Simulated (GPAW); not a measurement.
**BN: accuracy against cost in an optics calculation**

Aim: the k-mesh of the sum at mesh points that the static response and the spectrum of BN need.

Method: DFT, PBE, plane-wave PAW (GPAW data sets), scalar-relativistic, RPA, optical limit, in GPAW 26.7.0.

The database entry behind the starting cell differs from later determinations by our own check (about 0.3 % short, minor phase), so it need not match the best structure at ambient conditions.

## (1) Starting point

It takes space group P6_3/mmc (No. 194, hexagonal). Conventional cell: a = 2.498 Å, b = 2.498 Å, c = 6.636 Å, α = 90.00°, β = 90.00°, γ = 120.00°. Nearest to N lie 3 B at 1.44 Å. Nearest to B lie 3 N at 1.44 Å. Farther neighbours and most contacts between anions are not listed.

## (2) Ground state

First the ground state: is it a metal or has it a gap?

gs.py

```python
from ase import Atoms
from ase.dft.bandgap import bandgap
from gpaw import GPAW, PW, FermiDirac

atoms = Atoms(['N', 'N', 'B', 'B'],
              cell=[[2.498240000029, 0.000000000000, 0.000000000000],
                    [-1.249120000014, 2.163539304775, 0.000000000000],
                    [0.000000000000, 0.000000000000, 6.635700000000]],
              scaled_positions=[[0.666666666667, 0.333333333333, 0.250000000000],
                                [0.333333333333, 0.666666666667, 0.750000000000],
                                [0.666666666667, 0.333333333333, 0.750000000000],
                                [0.333333333333, 0.666666666667, 0.250000000000]],
              pbc=[True, True, True])
atoms.calc = GPAW(mode=PW(550), xc='PBE', kpts={'size': (12, 12, 4), 'gamma': True},
                  occupations=FermiDirac(0.05), maxiter=150, txt='gs.txt')
print('energy (eV)', atoms.get_potential_energy())
print('Fermi level (eV)', atoms.calc.get_fermi_level())
print('valence electrons', atoms.calc.get_number_of_electrons())
print('gap (eV)', bandgap(atoms.calc, output=None)[0])
print('direct gap (eV)', bandgap(atoms.calc, direct=True, output=None)[0])
atoms.calc.write('gs.gpw')
```

On the command line:

```bash
$ OMP_NUM_THREADS=1 python gs.py
```

Numbers of over 12 decimals in the logs are rounded to 6 here.

The program printed:

```text
__  _  _
 | _ |_)|_||  |
 |__||  | ||/\| - 26.7.0

Versions:
  Python: 3.12.14
  ASE:    3.29.0
  Numpy:  2.5.5
  Scipy:  1.18.1
  Libxc:  7.0.0

Input parameters:
  mode=PW(ecut=550.0),
  kpts=MonkhorstPack(size=(12, 12, 4), gamma=True),
  maxiter=150,
  occupations=Occupations(name='fermi-dirac', width=0.05, fixmagmom=False),
  xc=XC(name='PBE')

Diagonalizing LCAO Hamiltonian
Converting LCAO to pw mode

        N B

[...]
|         12 |        16.399 |     0.000 |
|         13 |        17.212 |     0.000 |

Gap: 4.275 eV
Transition (v -> c):
  (s=0, k=49, n=7, [0.42, 0.33, 0.00]) -> (s=0, k=66, n=8, [0.50, 0.50, 0.00])
Direct/indirect transitions are different
Direct gap: 4.655 eV
Transition at: (s=0, k=35, n=7, [0.33, 0.33, 0.50])

--- standard output ---
energy (eV) -34.567385
Fermi level (eV) 5.126819
valence electrons 16.0
gap (eV) 4.274627
direct gap (eV) 4.655256
[key lines of the parts left out:]
Converged in 9 steps
Free energy:     -34.567385
dipole moment: (0.000000, 0.000000, 0.000001)  # |e|*Ang
```

The job ended after 13 s (1 thread of Arm Neoverse V2, shared host; peak memory 0.16 GiB).

There is a gap, 4.27 eV on this mesh (points off the mesh can give less), so no carriers' term is needed.

## (3) Bands for the response

The response needs many more empty bands than the density does.

nscf.py

```python
from ase.dft.bandgap import bandgap
from gpaw import GPAW, FermiDirac

calc = GPAW('gs.gpw').fixed_density(kpts={'size': (15, 15, 5), 'gamma': True}, nbands=36, convergence={'bands': 30},
                                    occupations=FermiDirac(0.001), txt='nscf.txt')
print('gap (eV)', bandgap(calc, output=None)[0])
print('direct gap (eV)', bandgap(calc, direct=True, output=None)[0])
print('top band over the Fermi level (eV)', min(calc.get_eigenvalues(kpt=k)[29] for k in range(len(calc.get_ibz_k_points()))) - calc.get_fermi_level())
calc.write('full.gpw', mode='all')
```

On the command line:

```bash
$ OMP_NUM_THREADS=1 python nscf.py
```

The program printed:

```text
Diagonalizing LCAO Hamiltonian
Converting LCAO to pw mode
convergence criteria:
- Maximum integral of absolute [eigenst]ate change: 4e-08 eV^2 / valence electron
maximum number of iterations: 150

SCF iterations
|iter     |      energy | eigst |  dens |
|iter:   1||             | +3.16 |       |
|iter:   2||             | +1.66 |       |
|iter:   3||             | +0.29 |       |
[...]
|iter:   8||             | -5.60 |       |
|iter:   9||             | -6.72 |       |
|iter:  10||             | -7.42c|       |
SCF steps: 10
  __  _  _
 | _ |_)|_||  |
 |__||  | ||/\| - 26.7.0

Versions:
  Python: 3.12.14
  ASE:    3.29.0
  Numpy:  2.5.5
  Scipy:  1.18.1
  Libxc:  7.0.0

Input parameters:
  mode=PW(ecut=550.0),
  convergence={'bands': 30},
  gpts=array([14, 14, 36]),
  kpts=MonkhorstPack(size=(15, 15, 5), gamma=True),
  maxiter=150,
  nbands=36,
  occupations=Occupations(name='fermi-dirac', width=0.001, fixmagmom=False),
  parallel={},
  xc=XC(name='PBE')

--- standard output ---
gap (eV) 4.285842
direct gap (eV) 4.668038
top band over the Fermi level (eV) 32.029927
```

Run time: 59 s. Hardware: 1 thread; peak memory 0.24 GiB.

## (4) Dielectric function, RPA

Local fields let the induced charge screen the field inside the cell, which as a rule lowers ε, most along directions where the density is uneven.

df.py

```python
from gpaw.response.df import DielectricFunction

df = DielectricFunction('full.gpw', frequencies={'type': 'nonlinear', 'domega0': 0.03, 'omega2': 8},
                        ecut=70,
                        eta=0.12,
                        nbands=30,
                        txt='df.txt')
for direction in ['x', 'z']:
    df.get_dielectric_function(xc='RPA', direction=direction, filename=f'df_{direction}.csv')
```

On the command line:

```bash
$ OMP_NUM_THREADS=1 python df.py
```

The program printed:

```text
Using integrator: PointIntegrator
NonLinearFrequencyDescriptor(from 0.000 to 53.918 eV, 475 points)
Nonperiodic BCs:  [False False False]
Using integrator: PointIntegrator
NonLinearFrequencyDescriptor(from 0.000 to 53.918 eV, 475 points)
Nonperiodic BCs:  [False False False]

Calculating chi0 body with:
    Ground state adapter containing:
    Number of spins: 1
    Number of kpoints: 1125
    Number of irreducible kpoints: 119
    Number of completely occupied states: 8
    Number of partially occupied states: 8

    Linear response parametrization:
    q_c: [0.0, 0.0, 0.0]
[...]
Calculating chi0 optical extensions with:
    Ground state adapter containing:
    Number of spins: 1
    Number of kpoints: 1125
    Number of irreducible kpoints: 119
    Number of completely occupied states: 8
    Number of partially occupied states: 8

    Linear response parametrization:
    Number of frequency points: 475
    Planewave cutoff: 70.0
    Number of bands: 30
    Number of planewaves: 51
    Broadening (eta): 0.12
Integrating chi0 head and wings.

Symmetries of q_c:
    Direct symmetries (Uq -> q): 12
    Indirect symmetries (TUq -> q): 0
In total 12 allowed symmetries.

119 groups of equivalent kpoints. 89.422222% reduction.

Integral kind: spectral function wings
```

Wall time 8.4 s (1 thread); peak memory 0.26 GiB.

The Im ε has structure finer than the step of the table below, so its rows give means over 0.5 eV, whole bins alone (the curve runs from 0 to 14.0 eV). Peaks (eV: height): E ∥ x 5.92: 11.9; E ∥ z 4.89: 1.18, 10.31: 6.29.

Values under the direct gap are tails of Lorentzian lines. The Im ε by photon energy; means over each step:

```
photon energy (eV)    E ∥ x    E ∥ z
               0.5  0.00850  0.00195
               1.0   0.0178  0.00404
               1.5   0.0289  0.00645
               2.0   0.0433  0.00945
               2.5   0.0640   0.0136
               3.0   0.0972   0.0200
               3.5    0.160   0.0321
               4.0    0.323   0.0657
               4.5     1.56    0.378
               5.0     5.33     1.05
               5.5     8.25     1.03
               6.0     9.48    0.740
               6.5     4.98    0.532
               7.0     3.05    0.497
               7.5     2.41    0.388
               8.0     1.28    0.327
               8.5     1.27    0.375
               9.0     1.02    0.559
               9.5    0.661     1.77
              10.0    0.724     3.69
              10.5    0.702     4.39
              11.0    0.724     2.80
              11.5    0.820     2.28
              12.0    0.836     2.19
              12.5     1.02     1.36
              13.0     3.11     1.27
              13.5     6.08     1.18
```

## (5) K-mesh of the sum at mesh points

A plain sum over mesh points converges slowly, because sharp features of the joint density of states are sampled at few places.

df.py, as its differences from that of step 4:

```diff
@@ -7,3 +7,3 @@
                         txt='df.txt')
-for direction in ['x', 'z']:
+for direction in ['x']:
     df.get_dielectric_function(xc='RPA', direction=direction, filename=f'df_{direction}.csv')
```

Each run of this series follows a band step on its own mesh, and only the first axis is run.

```csv
k-mesh of the sum at mesh points,electronic dielectric constant ε∞ along x,against the last (%),curve against the last (%),time,memory (GiB)
6×6×2,4.584,-0.42,45.4,10 s,0.25
9×9×3,4.601,-0.05,19.2,20 s,0.25
12×12×4,4.602,-0.01,17.3,40 s,0.25
15×15×4,4.602,-0.02,13.1,57 s,0.26
15×15×5,4.603,+0.01,12.3,67 s,0.26
18×18×6,4.603,+0.00,0.0,1.8 min,0.27
```

The curve's departure is the area between Im ε of a run and of the last, over the area under the last, as far as both reach. Times are for 1 thread of Arm Neoverse V2, shared host, the bands' step included.

The Im ε has structure finer than the step of the table below, so its rows give means over 0.25 eV, whole bins alone (the curve runs from 0 to 14.0 eV). Peaks (eV: height): 6×6×2 4.654: 5.80, 5.715: 14.2, 6.602: 16.7, 13.512: 11.1; 15×15×4 5.918: 12.1; 18×18×6 5.665: 11.8.

The runs together. The Im ε by photon energy; means over each step:

```
photon energy (eV)    6×6×2  15×15×4  18×18×6
              0.25  0.00415  0.00419  0.00419
              0.50  0.00838  0.00847  0.00848
              0.75   0.0128   0.0129   0.0130
              1.00   0.0175   0.0177   0.0177
              1.25   0.0227   0.0229   0.0229
              1.50   0.0285   0.0287   0.0288
              1.75   0.0351   0.0354   0.0354
              2.00   0.0429   0.0431   0.0431
              2.25   0.0522   0.0523   0.0523
              2.50   0.0636   0.0635   0.0636
              2.75   0.0784   0.0778   0.0778
              3.00   0.0979   0.0963   0.0963
              3.25    0.125    0.121    0.121
              3.50    0.166    0.157    0.158
              3.75    0.235    0.213    0.213
              4.00    0.369    0.310    0.310
              4.25    0.735    0.518    0.518
              4.50     2.71     1.28     1.28
              4.75     5.05     3.56     3.53
              5.00     4.37     5.29     5.51
              5.25     2.24     7.00     6.28
              5.50     5.77     7.67     8.60
              5.75     11.2     10.8     11.1
              6.00     5.01     10.3     8.33
              6.25     4.68     5.46     6.97
              6.50     12.3     5.18     5.39
              6.75     9.25     4.25     3.52
              7.00     4.54     2.81     3.35
              7.25     1.40     2.55     2.42
              7.50    0.918     2.64     2.03
              7.75     1.49     1.81     2.07
              8.00    0.823     1.07     1.63
              8.25    0.767     1.22     1.19
              8.50    0.714     1.45     1.10
              8.75    0.574     1.13     1.02
              9.00    0.547    0.924    0.974
              9.25    0.523    0.807    0.974
              9.50    0.938    0.751    0.775
              9.75     1.18    0.689    0.603
             10.00    0.582    0.651    0.648
             10.25    0.994    0.674    0.709
             10.50     1.23    0.767    0.712
             10.75     1.02    0.729    0.676
             11.00    0.814    0.637    0.798
             11.25    0.772    0.774    0.751
             11.50    0.848    0.873    0.814
             11.75     1.48    0.831    0.820
             12.00     1.13    0.770    0.803
             12.25    0.722    0.811    0.841
             12.50    0.828     1.21    0.996
             12.75     1.75     1.56     1.62
             13.00     4.41     2.92     3.15
             13.25     6.95     4.72     4.70
             13.50     10.5     6.30     6.54
             13.75     9.06     7.28     7.23
```

Even the cheapest run, 6×6×2, lies within 1 % of the last. The curve still moves by 12 % between the last two runs.

## (6) Outcome

```json
{"k-mesh of the sum at mesh points": "6×6×2 (4.584, 10 s)"}
```

In words: Settings that hold the static response within 1 %: k-mesh of the sum at mesh points: 6×6×2. The cheapest run is off by 0.4 %. The other settings weren't varied here. Convergence concerns the numerics only. Excitons and phonon-assisted transitions are missing; PBE gaps are as a rule too small, which pulls the onset down and ε∞ up. The sum runs over mesh points, so small or evenly spaced maxima can still be ripples of the mesh.

[Machine, clock and banner lines and Python warnings are left out of the logs.]

[Logs are printed without paths, hosts, clocks, repeated set-up lines and the standing remarks that a program may print on its own settings, such as how far it seeks lower states.]

[Hosts, paths, dates, database ids (printed as entryN), source tags and the programs' standing remarks are cut or masked in the printed files.]
